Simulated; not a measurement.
# Grüneisen parameters and expansion of ZrS2 (P-3m1), part 4 of 5

Aim: how the vibrations of ZrS2 shift with volume, and the expansion that follows. The starting cell is a computed one from a database.

DFT PBEsol, scalar-relativistic, plane waves, PAW; PAW set soft_1.

So far. Step 7 (Phonons, V/V0 1.015): No mode is imaginary beyond numerical noise at the solved wavevectors. The highest zone-centre mode (no LO–TO term) moved by -0.2 % for a volume change of +1.5 %. Step 9 (Lattice dynamics at this volume, V/V0 0.985): No mode is imaginary beyond numerical noise at the solved wavevectors. The highest zone-centre mode (no LO–TO term) moved by +0.3 % for a volume change of -1.5 %.

**11. Lattice dynamics at this volume, V/V0 1.03**

The same q-mesh and k-mesh are kept at every volume, so that much of their error can cancel in the differences.

File input.yaml:

```yaml
crystal:
  lattice:
    - [3.6364651865, 0.0, 0.0]
    - [-1.8182325933, 3.1492712315, 0.0]
    - [0.0, 0.0, 6.0344644827]
  atoms:
    - { symbol: Zr, position: [0.0, 0.0, 0.0] }
    - { symbol: S, position: [0.6666666667, 0.3333333333, 0.7597036255] }
    - { symbol: S, position: [0.3333333333, 0.6666666667, 0.2402963745] }
kpoints:
  mp_grid: { grid: [9, 9, 6] }
hamiltonian:
  xc: pbesol
  pseudopotentials: { kind: paw, paw: { folder: soft_1 }, xc_functional: pbe }
scf:
  occupations: { method: fixed }
  lower_state_search: "off"
output:
  eigenvalues: true
phonons:
  method: dfpt
  dielectric: true
  rigid_motions: translations
  qmesh: [3, 3, 2]
  temperatures: { t_max: 1000, t_step: 50 }
  qpath:
    path:
      - [[0.0, 0.0, 0.0], [0.5, 0.0, 0.0], [0.33333333, 0.33333333, 0.0], [0.0, 0.0, 0.0], [0.0, 0.0, 0.5], [0.5, 0.0, 0.5], [0.33333333, 0.33333333, 0.5], [0.0, 0.0, 0.5]]
      - [[0.5, 0.0, 0.5], [0.5, 0.0, 0.0]]
      - [[0.33333333, 0.33333333, 0.0], [0.33333333, 0.33333333, 0.5]]
    npoints: 10
```

Started as:

```console
$ dft run input.yaml --threads 18 --pin off --max-ram 92160MiB --backend cuda --events-out ev --progress --plain --runs-dir out --max-vram 78GiB
```

Numbers of over 12 decimals in the logs are rounded to 6 here.

Log:

```text
[...]
Crystal: 3 atoms, lattice volume = 69.108 Å³
Basis set: ecut = 420 eV, 1317 PW (Γ), exchange–correlation on 50×50×90 points (8 copies of the dense FFT grid, shifted against one another)
Bands: 16, of which v1, the nominal top of the filled ones, is band 12 counted from 1 (11 counted from 0)
Symmetry: 12 space group operations
k-points: 140 of 486 (irreducible under 2 space group operations, time reversal used)
[...]
ω (cm⁻¹)  modes    IR ((D/Å)²/amu)
[...]
optical modes at Γ + LO–TO along q̂ = [0.0000, 1.0000, 0.0000]:
      ω (cm⁻¹)  modes    IR ((D/Å)²/amu)
[...]
optical modes at Γ + LO–TO along q̂ = [0.0000, 0.0000, 1.0000]:
      ω (cm⁻¹)  modes    IR ((D/Å)²/amu)
        156.39      2            60.2600
        249.17      2             0.0000
        309.71      1             0.0000
        340.16      1             2.0079
--- Phonons (arbitrary-q DFPT): 6 irreducible q on the 3×3×2 mesh ---
[...]
interpolated dispersion: 94 rows × 9 modes
[...]
[key lines of the parts left out:]
SCF converged after 11 iterations
```

Wall time 12 s (1 × NVIDIA GB200 with 18 threads of Arm Neoverse V2, shared host); peak memory 3.4 GiB; 81 s of CPU time.

LO-TO term included. The phonon branches at the labelled points (cm⁻¹):

```
    point  branch 1  branch 2  branch 3  branch 4  branch 5  branch 6  branch 7  branch 8  branch 9
        Γ         0         0         0       156       249       249       310       322       324
  halfway        56        73       137       177       238       254       293       303       331
        M        45       118       180       191       242       246       269       322       322
  halfway        54       142       184       215       241       244       275       313       317
        K        60       176       176       235       235       241       296       296       310
  halfway        54        87       155       192       236       251       293       303       323
        Γ         0         0         0       156       249       249       310       322       324
  halfway        13        13        20       158       158       249       249       310       340
        A        18        18        28       160       160       248       248       309       341
  halfway        61        72       137       178       238       258       292       301       315
        L        42       121       177       192       240       246       272       316       324
  halfway        52       144       182       216       240       244       276       309       318
        H        59       176       176       235       235       241       295       295       310
  halfway        58        87       155       195       235       255       297       300       308
        A        18        18        28       160       160       248       248       309       341
jump to L        42       121       177       192       240       246       272       316       324
  halfway        43       119       178       192       241       246       270       319       323
        M        45       118       180       191       242       246       269       322       322
jump to K        60       176       176       235       235       241       296       296       310
  halfway        60       176       176       235       235       241       296       296       310
        H        59       176       176       235       235       241       295       295       310
```

The phonon branches as a text plot (rows in cm⁻¹):

```
    334 |  ******              ******                 ***
    320 |**     ****     ******      *********       *   ****
    305 |*******   ***********************  *************    ****
    291 |    *      *******           **      *******        ****
    277 |     *** **                    ******       *   **
    263 |        *                  ***              **    **
    248 |************  *************** *******    *** *******
    234 |   ***    *********          *** *************  **  ****
    220 |          *   **           *        *    *
    206 |         *      *                  *      *
    192 |     ****     *  *             ****        *  * ****
    178 |    * ******** ** *       *  ** *********** *   ********
    163 |**** *     * *     **********  *     * *     ***
    149 |    *     *   *  *            *     *   *  *
    135 |         *        *                *     *
    121 |   *   **      *             *   **             ****
    106 |     **         *              **         * *
     92 |  * *            *          * *            *
     78 |                                             *
     64 | * ***     ****   **       * ***     ***  **        ****
     50 |  **  *****    ****         **  *  **   **  **   ***
     36 |* *                **     **     **          ** *
     21 |**                  *  ****                   **
      7 |*                    ***
         Γ      M    K        Γ   A       L    H       A|L M|K  H
```

No mode is imaginary beyond numerical noise at the solved wavevectors. The highest zone-centre mode (no LO–TO term) moved by -0.2 % for a volume change of +3.0 %.

**12. Relaxing at fixed volume, V/V0 0.97**

Each volume of the series is relaxed in shape and positions, since modes respond to internal strain as well.

The cell differs from the one that the last finished run ended in (a 3.636 → 3.592 Å, b 3.636 → 3.592 Å, c 6.034 → 5.826 Å).

input.yaml, the sections that differ from step 11:

```yaml
crystal:
  lattice:
    - [3.5915446526, 0.0, 0.0]
    - [-1.7957723263, 3.110368908, 0.0]
    - [0.0, 0.0, 5.8259878288]
  atoms:
    - { symbol: Zr, position: [0.0, 0.0, 0.0] }
    - { symbol: S, position: [0.6666666667, 0.3333333333, 0.7531456737] }
    - { symbol: S, position: [0.3333333333, 0.6666666667, 0.2468543263] }
output:
  forces: true
  stress: true
  eigenvalues: true
relax:
  adjacent_minimum: "off"
  f_tol: 0.001
  max_steps: 60
  cell: { stress_tol: 0.01, fix: [volume] }
# kpoints, hamiltonian, scf: as in step 11
# phonons: removed
```

Log:

```text
[...]
Crystal: 3 atoms, lattice volume = 65.082 Å³
Basis set: ecut = 420 eV, 1267 PW (Γ), exchange–correlation on 50×50×80 points (8 copies of the dense FFT grid, shifted against one another)
Bands: 16, of which v1, the nominal top of the filled ones, is band 12 counted from 1 (11 counted from 0)
Symmetry: 12 space group operations
[...]
--- Relaxed structure (5 steps of the walk, 5 accepted, 1 SCFs on fresh bases) ---
[...]
cell:  # Å, volume = 65.0823 Å³
    - [3.614975, 0, 0]
    - [-1.807487, 3.130660, 0]
    - [0, 0, 5.750711]
  atoms:
    - { symbol: Zr, position: [0, 0, 7.940162947824601e-19] }
    - { symbol: S, position: [0.666667, 0.333333, 0.746690] }
    - { symbol: S, position: [0.333333, 0.666667, 0.253310] }
[key lines of the parts left out:]
SCF converged after 8 iterations
Free energy (F): -5903.172430 eV
Fermi energy:    7.717391 eV
P = ⅓ Tr σ = 0.6871 GPa (6.871 kbar)
```

The job ended after 3.7 s (1 × NVIDIA GB200 with 18 threads; peak memory 1.1 GiB).

The steps of the relaxation:

```
step  energy less that of the first step (eV)  largest force component (eV/Å)  pressure (GPa)  volume (Å³)
   1                                   0.0000                          0.3785            3.16        65.08
   2                                  -0.0073                          0.3066           -0.83        65.08
   3                                  -0.0153                          0.0030            0.60        65.08
   4                                  -0.0154                          0.0011            0.70        65.08
   5                                  -0.0154                          0.0000            0.69        65.08
  6*                                  -0.0154                          0.0001            0.69        65.08
```

Relaxation steps marked * repeat the geometry before them on a plane-wave basis chosen anew for their cell, so energy and pressure can jump there.

The run keeps the 12 symmetry operations that it works with, so distortions that break them were not tested.

```
conventional cell, symmetrised  before  after  change
                         a (Å)   3.592  3.615  +0.7 %
                         b (Å)   3.592  3.615  +0.7 %
                         c (Å)   5.826  5.751  -1.3 %
              volume (Å³/atom)   21.69  21.69  -0.0 %
```

The atoms that moved most (Å, as changes of fractional coordinates times the final cell):

```
atom     dx     dy      dz  length
  S2  0.000  0.000  -0.037   0.037
  S3  0.000  0.000   0.037   0.037
```

Final coordinates:

```xyz
3
Lattice="3.6150 0.0000 0.0000 -1.8075 3.1307 0.0000 0.0000 0.0000 5.7507" Properties=species:S:1:pos:R:3 pbc="T T T"
Zr    0.0000    0.0000    0.0000
S     1.8075    1.0436    4.2940
S     0.0000    2.0871    1.4567
```

The relaxation ends with a largest force component of 5.9e-5 eV/Å.

**13. Phonons, V/V0 0.97**

The same q-mesh and k-mesh are kept at every volume, so that much of their error can cancel in the differences.

input.yaml, the sections that differ from step 12:

```yaml
crystal:
  lattice:
    - [3.6149749383, 0.0, 0.0]
    - [-1.8074874692, 3.1306601306, 0.0]
    - [0.0, 0.0, 5.7507108557]
  atoms:
    - { symbol: Zr, position: [0.0, 0.0, 0.0] }
    - { symbol: S, position: [0.6666666667, 0.3333333333, 0.7466897473] }
    - { symbol: S, position: [0.3333333333, 0.6666666667, 0.2533102527] }
output:
  eigenvalues: true
phonons:
  method: dfpt
  dielectric: true
  rigid_motions: translations
  qmesh: [3, 3, 2]
  temperatures: { t_max: 1000, t_step: 50 }
  qpath:
    path:
      - [[0.0, 0.0, 0.0], [0.5, 0.0, 0.0], [0.33333333, 0.33333333, 0.0], [0.0, 0.0, 0.0], [0.0, 0.0, 0.5], [0.5, 0.0, 0.5], [0.33333333, 0.33333333, 0.5], [0.0, 0.0, 0.5]]
      - [[0.5, 0.0, 0.5], [0.5, 0.0, 0.0]]
      - [[0.33333333, 0.33333333, 0.0], [0.33333333, 0.33333333, 0.5]]
    npoints: 10
# kpoints, hamiltonian, scf: as in step 12
# relax: removed
```

Log:

```text
[...]
Crystal: 3 atoms, lattice volume = 65.082 Å³
Basis set: ecut = 420 eV, 1255 PW (Γ), exchange–correlation on 50×50×80 points (8 copies of the dense FFT grid, shifted against one another)
Bands: 16, of which v1, the nominal top of the filled ones, is band 12 counted from 1 (11 counted from 0)
Symmetry: 12 space group operations
k-points: 140 of 486 (irreducible under 2 space group operations, time reversal used)
[...]
ω (cm⁻¹)  modes    IR ((D/Å)²/amu)
[...]
optical modes at Γ + LO–TO along q̂ = [0.0000, 1.0000, 0.0000]:
      ω (cm⁻¹)  modes    IR ((D/Å)²/amu)
[...]
optical modes at Γ + LO–TO along q̂ = [0.0000, 0.0000, 1.0000]:
      ω (cm⁻¹)  modes    IR ((D/Å)²/amu)
        160.70      2            59.9063
        251.54      2             0.0000
        317.09      1             0.0000
        344.80      1             2.6855
--- Phonons (arbitrary-q DFPT): 6 irreducible q on the 3×3×2 mesh ---
[...]
interpolated dispersion: 94 rows × 9 modes
[...]
[key lines of the parts left out:]
SCF converged after 10 iterations
```

Elapsed: 11 s, on 1 × NVIDIA GB200 with 18 threads; peak memory 2.8 GiB; 70 s of CPU time.

LO-TO term included. Phonon branches along the path, in cm⁻¹:

```
    point  branch 1  branch 2  branch 3  branch 4  branch 5  branch 6  branch 7  branch 8  branch 9
        Γ         0         0         0       161       252       252       317       324       325
  halfway        59        76       138       181       241       256       297       309       333
        M        55       121       188       193       248       249       276       325       329
  halfway        61       144       190       219       246       247       281       320       320
        K        66       178       178       241       241       246       302       302       312
  halfway        59        89       157       197       239       254       297       308       325
        Γ         0         0         0       161       252       252       317       324       325
  halfway        20        20        40       163       163       251       251       315       346
        A        29        29        57       166       166       250       250       312       346
  halfway        71        76       137       184       240       261       294       306       316
        L        49       124       183       193       247       249       279       321       329
  halfway        57       146       187       219       246       247       283       315       322
        H        63       179       179       240       240       245       302       302       312
  halfway        66        92       154       200       237       258       304       304       307
        A        29        29        57       166       166       250       250       312       346
jump to L        49       124       183       193       247       249       279       321       329
  halfway        52       123       185       193       247       249       277       325       327
        M        55       121       188       193       248       249       276       325       329
jump to K        66       178       178       241       241       246       302       302       312
  halfway        64       178       178       241       241       246       302       302       312
        H        63       179       179       240       240       245       302       302       312
```

The phonon branches as a text plot (rows in cm⁻¹):

```
    339 |    ***               ******                 ***
    325 |****   ***      ******      * *******       *   ****
    310 |*******   ***********************  *************    ****
    296 |    *      ******            **      ***** *        ****
    282 |     ******                    ******           ****
    267 |                            **             **
    253 |***************************** ******** ****  **********
    238 |   ****    ********         ****    **********      ****
    224 |          *    *           *        *
    209 |         *      *                  *     *
    195 |     ******   *               *****       **  * ****
    180 |   ** *    *** ***        *  *  *********   *   *** ****
    166 |***  *     * *    ***********  *     * * *   ***
    152 |    *     *   *               *     *   * *
    137 |         *       *           *     *       *
    123 |       **      *                 **             ****
    108 |   * **         * *            **        *  *
     94 |  * *                       * *           *
     79 |                             *             * *
     65 | * ****  ********* *      *******   ***********     ****
     51 |  **   **        **     **  *    ***        * ******
     36 |***                **  *  **                 **
     22 |**                  * ****                     *
      7 |                     **
         Γ      M    K        Γ   A       L    H       A|L M|K  H
```

No mode is imaginary beyond numerical noise at the solved wavevectors. The highest zone-centre mode (no LO–TO term) moved by +0.6 % for a volume change of -3.0 %.

**14. A cell at another volume, V/V0 1.05**

Each volume of the series is relaxed in shape and positions, since modes respond to internal strain as well.

The cell differs from the one that the last finished run ended in (a 3.615 → 3.688 Å, b 3.615 → 3.688 Å, c 5.751 → 5.982 Å).

input.yaml, the sections that differ from step 13:

```yaml
crystal:
  lattice:
    - [3.6876847885, 0.0, 0.0]
    - [-1.8438423942, 3.193628708, 0.0]
    - [0.0, 0.0, 5.9819405777]
  atoms:
    - { symbol: Zr, position: [0.0, 0.0, 0.0] }
    - { symbol: S, position: [0.6666666667, 0.3333333333, 0.7531456737] }
    - { symbol: S, position: [0.3333333333, 0.6666666667, 0.2468543263] }
output:
  forces: true
  stress: true
  eigenvalues: true
relax:
  adjacent_minimum: "off"
  f_tol: 0.001
  max_steps: 60
  cell: { stress_tol: 0.01, fix: [volume] }
# kpoints, hamiltonian, scf: as in step 13
# phonons: removed
```

Log:

```text
[...]
Crystal: 3 atoms, lattice volume = 70.450 Å³
Basis set: ecut = 420 eV, 1387 PW (Γ), exchange–correlation on 50×50×80 points (8 copies of the dense FFT grid, shifted against one another)
Bands: 16, of which v1, the nominal top of the filled ones, is band 12 counted from 1 (11 counted from 0)
Symmetry: 12 space group operations
[...]
--- Relaxed structure (5 steps of the walk, 4 accepted, 1 SCFs on fresh bases) ---
[...]
cell:  # Å, volume = 70.4499 Å³
    - [3.639775, -2.8492445256391742e-11, -1.5557690016111544e-18]
    - [-1.819888, 3.152138, 1.5557690015970806e-18]
    - [-2.5236749489088274e-18, 1.4570444110996058e-18, 6.140455]
  atoms:
    - { symbol: Zr, position: [0, 0, 0.0] }
    - { symbol: S, position: [0.666667, 0.333333, 0.764062] }
    - { symbol: S, position: [0.333333, 0.666667, 0.235938] }
[key lines of the parts left out:]
SCF converged after 9 iterations
Free energy (F): -5903.170197 eV
Fermi energy:    6.439861 eV
P = ⅓ Tr σ = -0.4943 GPa (-4.943 kbar)
```

It took 4.2 s on 1 × NVIDIA GB200 with 18 threads; peak memory 1.2 GiB; 10 s of CPU time.

The relaxation ends with a largest force component of 7.2e-4 eV/Å.

**15. Lattice dynamics at this volume, V/V0 1.05**

The same q-mesh and k-mesh are kept at every volume, so that much of their error can cancel in the differences.

input.yaml, the sections that differ from step 14:

```yaml
crystal:
  lattice:
    - [3.6397753001, 0.0, 0.0]
    - [-1.81988765, 3.1521378739, 0.0]
    - [0.0, 0.0, 6.1404546936]
  atoms:
    - { symbol: Zr, position: [0.0, 0.0, 0.0] }
    - { symbol: S, position: [0.6666666667, 0.3333333333, 0.7640615177] }
    - { symbol: S, position: [0.3333333333, 0.6666666667, 0.2359384823] }
output:
  eigenvalues: true
phonons:
  method: dfpt
  dielectric: true
  rigid_motions: translations
  qmesh: [3, 3, 2]
  temperatures: { t_max: 1000, t_step: 50 }
  qpath:
    path:
      - [[0.0, 0.0, 0.0], [0.5, 0.0, 0.0], [0.33333333, 0.33333333, 0.0], [0.0, 0.0, 0.0], [0.0, 0.0, 0.5], [0.5, 0.0, 0.5], [0.33333333, 0.33333333, 0.5], [0.0, 0.0, 0.5]]
      - [[0.5, 0.0, 0.5], [0.5, 0.0, 0.0]]
      - [[0.33333333, 0.33333333, 0.0], [0.33333333, 0.33333333, 0.5]]
    npoints: 10
# kpoints, hamiltonian, scf: as in step 14
# relax: removed
```

Log:

```text
[...]
Crystal: 3 atoms, lattice volume = 70.450 Å³
Basis set: ecut = 420 eV, 1353 PW (Γ), exchange–correlation on 50×50×90 points (8 copies of the dense FFT grid, shifted against one another)
Bands: 16, of which v1, the nominal top of the filled ones, is band 12 counted from 1 (11 counted from 0)
Symmetry: 12 space group operations
k-points: 140 of 486 (irreducible under 2 space group operations, time reversal used)
[...]
ω (cm⁻¹)  modes    IR ((D/Å)²/amu)
[...]
optical modes at Γ + LO–TO along q̂ = [0.0000, 1.0000, 0.0000]:
      ω (cm⁻¹)  modes    IR ((D/Å)²/amu)
[...]
optical modes at Γ + LO–TO along q̂ = [0.0000, 0.0000, 1.0000]:
      ω (cm⁻¹)  modes    IR ((D/Å)²/amu)
        155.81      2            60.3152
        248.87      2             0.0000
        308.62      1             0.0000
        339.52      1             1.8196
--- Phonons (arbitrary-q DFPT): 6 irreducible q on the 3×3×2 mesh ---
[...]
interpolated dispersion: 94 rows × 9 modes
[...]
[key lines of the parts left out:]
SCF converged after 11 iterations
```

Elapsed: 13 s, on 1 × NVIDIA GB200 with 18 threads; peak memory 3.4 GiB.

No mode is imaginary beyond numerical noise at the solved wavevectors. The highest zone-centre mode (no LO–TO term) moved by -0.2 % for a volume change of +5.0 %.

[end of part 4 of 5]

[Logs are printed without paths, hosts, clocks, repeated set-up lines and the standing remarks that a program may print on its own settings, such as how far it seeks lower states.]

[Hosts, paths, dates, database ids (printed as entryN), source tags and the programs' standing remarks are cut or masked in the printed files.]

[A step with changed settings may run another functional than the one named; its input shows which.]

[Of the runs on displaced cells, only some may be shown.]
